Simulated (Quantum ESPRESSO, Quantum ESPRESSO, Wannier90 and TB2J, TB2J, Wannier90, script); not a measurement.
**CoCl2: a test of exchange couplings that could not be completed**

Aim: exchange couplings of CoCl2 from a Wannier model, and a test of them on the energies of other orders.

Main program and level: Quantum ESPRESSO, Wannier90 and TB2J; PBE, plane waves, collinear spins.

Report form: the programs' logs are mostly left out.

## Step 1: The structure

It takes space group P-3m1 (No. 164, trigonal). Conventional cell: a = 3.540 Å, b = 3.540 Å, c = 5.973 Å, α = 90.00°, β = 90.00°, γ = 120.00°. Nearest to Co lie 6 Cl at 2.44 Å. Cl has 3 Co at 2.44 Å nearest. Farther neighbours and most contacts between anions are not listed.

The cell is taken from the Materials Project. The cell comes from a database of computed structures and need not be a phase that has been made.

## Step 2: Self-consistent run

Isotropic couplings come from the two spin channels of a collinear state, so this run has no spin–orbit coupling. It also sets the energy scale for the windows.

Starting order: parallel moments.

Contents of scf.in:

```
&control
  calculation = 'scf', prefix = 'w', outdir = './tmp', pseudo_dir = './pseudo'
/
&system
  ibrav = 0, nat = 3, ntyp = 2
  ecutwfc = 72
  occupations = 'smearing', smearing = 'fd', degauss = 0.003675
  nbnd = 21
  nspin = 2
  starting_magnetization(1) = 0.265
/
&electrons
  conv_thr = 1e-09, mixing_beta = 0.4, mixing_mode = 'plain', electron_maxstep = 100
/
CELL_PARAMETERS angstrom
 3.54001195 0.00000000 0.00000000
 -1.77000598 3.06574028 0.00000000
 0.00000000 0.00000000 5.97250627
ATOMIC_SPECIES
 Co 1.0 Co.upf
 Cl 1.0 Cl.upf
ATOMIC_POSITIONS crystal
 Co 0.00000000 0.00000000 0.00000000
 Cl 0.66666667 0.33333333 0.77825512
 Cl 0.33333333 0.66666667 0.22174488
K_POINTS automatic
 6 6 3 0 0 0
```

The run is started by

```sh
$ OMP_NUM_THREADS=1 mpirun -n 4 pw.x -nk 4 -in scf.in > scf.out
```

It took 24 s on 4 MPI ranks of Arm Neoverse V1, shared host.

This step gave:

| Item | Value |
| --- | --- |
| Fermi energy | 5.282 eV |
| magnetization | 3 μB |
| absolute magnetization | 3.03 μB |

Spin moment in the sphere by atom:

```tsv
atom	spin moment in the sphere (μB)
Co1	2.51
Cl2	0.18
Cl3	0.18
```

The run ends ferromagnetic, in the typed pattern.

## Step 3: States on the Wannier mesh

This interface needs every point of a uniform mesh, without symmetry, and many empty states for the outer window.

Contents of nscf.in:

```
&control
  calculation = 'nscf', prefix = 'w', outdir = './tmp', pseudo_dir = './pseudo', verbosity = 'low'
/
&system
  ibrav = 0, nat = 3, ntyp = 2
  ecutwfc = 72
  occupations = 'smearing', smearing = 'fd', degauss = 0.003675
  nbnd = 27
  nspin = 2
  starting_magnetization(1) = 0.265
  nosym = .true., noinv = .true.
/
&electrons
  conv_thr = 1e-09, mixing_beta = 0.4, mixing_mode = 'plain', electron_maxstep = 100, diago_full_acc = .true.
/
CELL_PARAMETERS angstrom
 3.54001195 0.00000000 0.00000000
 -1.77000598 3.06574028 0.00000000
 0.00000000 0.00000000 5.97250627
ATOMIC_SPECIES
 Co 1.0 Co.upf
 Cl 1.0 Cl.upf
ATOMIC_POSITIONS crystal
 Co 0.00000000 0.00000000 0.00000000
 Cl 0.66666667 0.33333333 0.77825512
 Cl 0.33333333 0.66666667 0.22174488
K_POINTS crystal
48
 0.0000000000 0.0000000000 0.0000000000 0.02083333
 0.0000000000 0.0000000000 0.3333333333 0.02083333
 0.0000000000 0.0000000000 0.6666666667 0.02083333
 ... (the rest of the uniform mesh)
```

The run is started by

```sh
$ OMP_NUM_THREADS=1 mpirun -n 4 pw.x -nk 4 -in nscf.in > nscf.out
```

Wall time 50 s (4 MPI ranks).

## Step 4: The interface to Wannier90, spin up

Overlaps and projections are written for Wannier90; the same call with spin_component = 'down' serves the other channel.

Contents of pw2wan.in:

```
&inputpp
  outdir = './tmp', prefix = 'w', seedname = 'w_up'
  write_mmn = .true., write_amn = .true., spin_component = 'up'
/
```

The run is started by

```sh
$ OMP_NUM_THREADS=1 mpirun -n 4 pw2wannier90.x -in pw2wan.in > pw2wannier90_up.out
```

The job ended after 11 s (4 MPI ranks).

## Step 5: Subspace and localisation, spin up

Wannier90 first disentangles the subspace, then fixes the gauge.

Contents of w_up.win:

```
num_wann = 14
num_bands = 23
exclude_bands = 1-4
dis_win_max = 18.19
dis_froz_max = 7.28
dis_num_iter = 200
dis_conv_tol = 1e-7
dis_mix_ratio = 0.8
num_iter = 100
conv_tol = 1e-6
conv_window = 4
num_print_cycles = 50
guiding_centres = true
write_hr = true
write_xyz = true
begin projections
f=0.000000,0.000000,0.000000:s;d
f=0.666667,0.333333,0.778255:s;p
f=0.333333,0.666667,0.221745:s;p
end projections
begin unit_cell_cart
ang
 3.54001195 0.00000000 0.00000000
 -1.77000598 3.06574028 0.00000000
 0.00000000 0.00000000 5.97250627
end unit_cell_cart
begin atoms_frac
Co 0.00000000 0.00000000 0.00000000
Cl 0.66666667 0.33333333 0.77825512
Cl 0.33333333 0.66666667 0.22174488
end atoms_frac
mp_grid = 4 4 3
begin kpoints
 0.0000000000 0.0000000000 0.0000000000
 0.0000000000 0.0000000000 0.3333333333
 0.0000000000 0.0000000000 0.6666666667
 ... (the rest of the uniform mesh)
end kpoints
```

The run is started by

```sh
$ OMP_NUM_THREADS=1 mpirun -n 4 wannier90.x w_up > wannier90_up.out
```

This step gave:

```
gauge-invariant spread : 10.34 Å²
diagonal spread        : 0.003139 Å²
off-diagonal spread    : 1.840 Å²
total spread           : 12.19 Å²
```

Interpolated by postw90 (geninterp) along a path through the zone, the model misses the run's bands near the Fermi energy by 7.3 meV r.m.s. (25 meV at most).

## Step 6: Subspace and localisation, spin down

w_dn.win is the same file as w_up.win; the overlaps are those of the other spin channel.

The run is started by

```sh
$ OMP_NUM_THREADS=1 mpirun -n 4 wannier90.x w_dn > wannier90_dn.out
```

This step gave:

```yaml
gauge_invariant_spread: 10.91 Å²
diagonal_spread: 0.003520 Å²
off_diagonal_spread: 1.964 Å²
total_spread: 12.88 Å²
```

Interpolated by postw90 (geninterp) along a path through the zone, the model misses the run's bands near the Fermi energy by 6.1 meV r.m.s. (32 meV at most).

## Step 7: Couplings by TB2J

The run is started by

```sh
$ OMP_NUM_THREADS=1 wann2J.py --posfile POSCAR --efermi 5.2824 --kmesh 7 7 5 --elements Co --prefix_up w_up --prefix_down w_dn --emin -17.3 --nz 60 --rcut 8 --np 1 --output_path TB2J_results > tb2j.out
```

The first shells as TB2J gives them (meV; mean, least and largest), not tested:

```tsv
pair	distance (Å)	pairs	mean	least	largest
Co-Co	3.540	6	-0.214	-0.385	-0.0915
Co-Co	5.973	2	-0.0253	-0.0253	-0.0253
Co-Co	6.131	6	-0.0434	-0.0455	-0.042
Co-Co	6.943	12	-0.0404	-0.0412	-0.0398
```

## Step 8: Order ferro +

Contents of order.in:

```
&control
  calculation = 'scf', prefix = 'w', outdir = './tmp', pseudo_dir = './pseudo'
/
&system
  ibrav = 0, nat = 3, ntyp = 2
  ecutwfc = 72
  occupations = 'smearing', smearing = 'fd', degauss = 0.003675
  nspin = 2
  starting_magnetization(1) = 0.265
/
&electrons
  conv_thr = 1e-07, mixing_beta = 0.25, mixing_mode = 'local-TF', electron_maxstep = 100
/
CELL_PARAMETERS angstrom
 3.54001195 0.00000000 0.00000000
 -1.77000598 3.06574028 0.00000000
 0.00000000 0.00000000 5.97250627
ATOMIC_SPECIES
 Co 1.0 Co.upf
 Cl 1.0 Cl.upf
ATOMIC_POSITIONS crystal
 Co 0.00000000 0.00000000 0.00000000
 Cl 0.66666667 0.33333333 0.77825512
 Cl 0.33333333 0.66666667 0.22174488
K_POINTS automatic
 10 10 5 0 0 0
```

The run is started by

```sh
$ OMP_NUM_THREADS=1 mpirun -n 4 pw.x -nk 4 -in order.in > order.out
```

It took 53 s on 4 MPI ranks.

The run ends ferromagnetic, with a largest moment of 2.51 μB and 0.000 eV an atom from the first run.

## Step 9: Order antiferro q=(0,1/2,0) +−

Contents of order.in:

```
&control
  calculation = 'scf', prefix = 'w', outdir = './tmp', pseudo_dir = './pseudo'
/
&system
  ibrav = 0, nat = 6, ntyp = 3
  ecutwfc = 72
  occupations = 'smearing', smearing = 'fd', degauss = 0.003675
  nspin = 2
  starting_magnetization(1) = 0.265
  starting_magnetization(2) = -0.265
/
&electrons
  conv_thr = 1e-07, mixing_beta = 0.25, mixing_mode = 'local-TF', electron_maxstep = 100
/
CELL_PARAMETERS angstrom
 3.54001195 0.00000000 0.00000000
 -3.54001195 6.13148056 0.00000000
 0.00000000 0.00000000 5.97250627
ATOMIC_SPECIES
 Co1 1.0 Co.upf
 Co2 1.0 Co.upf
 Cl 1.0 Cl.upf
ATOMIC_POSITIONS crystal
 Co1 0.00000000 0.00000000 0.00000000
 Co2 0.00000000 0.50000000 0.00000000
 Cl 0.66666667 0.16666666 0.77825512
 Cl 0.66666667 0.66666667 0.77825512
 Cl 0.33333333 0.33333334 0.22174488
 Cl 0.33333333 0.83333333 0.22174488
K_POINTS automatic
 10 5 5 0 0 0
```

The job ended after 49 min (4 MPI ranks).

The run stopped without converging, so none of its numbers is a property of the system.

## Step 10: Order antiferro q=(0,1/2,1/2) +−

Edit order.in of step 9 so:

```diff
@@ -17,3 +17,3 @@
  -3.54001195 6.13148056 0.00000000
- 0.00000000 0.00000000 5.97250627
+ -1.77000598 3.06574028 5.97250627
 ATOMIC_SPECIES
@@ -25,7 +25,7 @@
  Co2 0.00000000 0.50000000 0.00000000
- Cl 0.66666667 0.16666666 0.77825512
- Cl 0.66666667 0.66666667 0.77825512
- Cl 0.33333333 0.33333334 0.22174488
- Cl 0.33333333 0.83333333 0.22174488
+ Cl 0.66666667 0.77753911 0.77825512
+ Cl 0.66666667 0.27753911 0.77825512
+ Cl 0.33333333 0.22246089 0.22174488
+ Cl 0.33333333 0.72246089 0.22174488
 K_POINTS automatic
- 10 5 5 0 0 0
+ 10 10 10 0 0 0
```

Run time: 31 min. Hardware: 4 MPI ranks.

The run was cut off at its time limit.

## Step 11: Results

```
test of the couplings : not completed
```

**Reading.** Fewer than two orders converged with their typed signs and full moments, so there is no difference of energies to predict.

[Logs and program files are shortened in this print: banners, set-up blocks, solver, clock and traceback lines can be left out without a mark of their own.]

[Logs are printed without paths, hosts, clocks, repeated set-up lines and the standing remarks that a program may print on its own settings, such as how far it seeks lower states.]

[Hosts, paths, dates, database ids (printed as entryN), source tags and the programs' standing remarks are cut or masked in the printed files.]

[Where a cell is said to come from a database of computed structures, the database is the Materials Project.]

[Lattice constants of own cells that a recipe calls measured were typed without a cited source.]

[This study's Quantum ESPRESSO runs used version 7.5.]
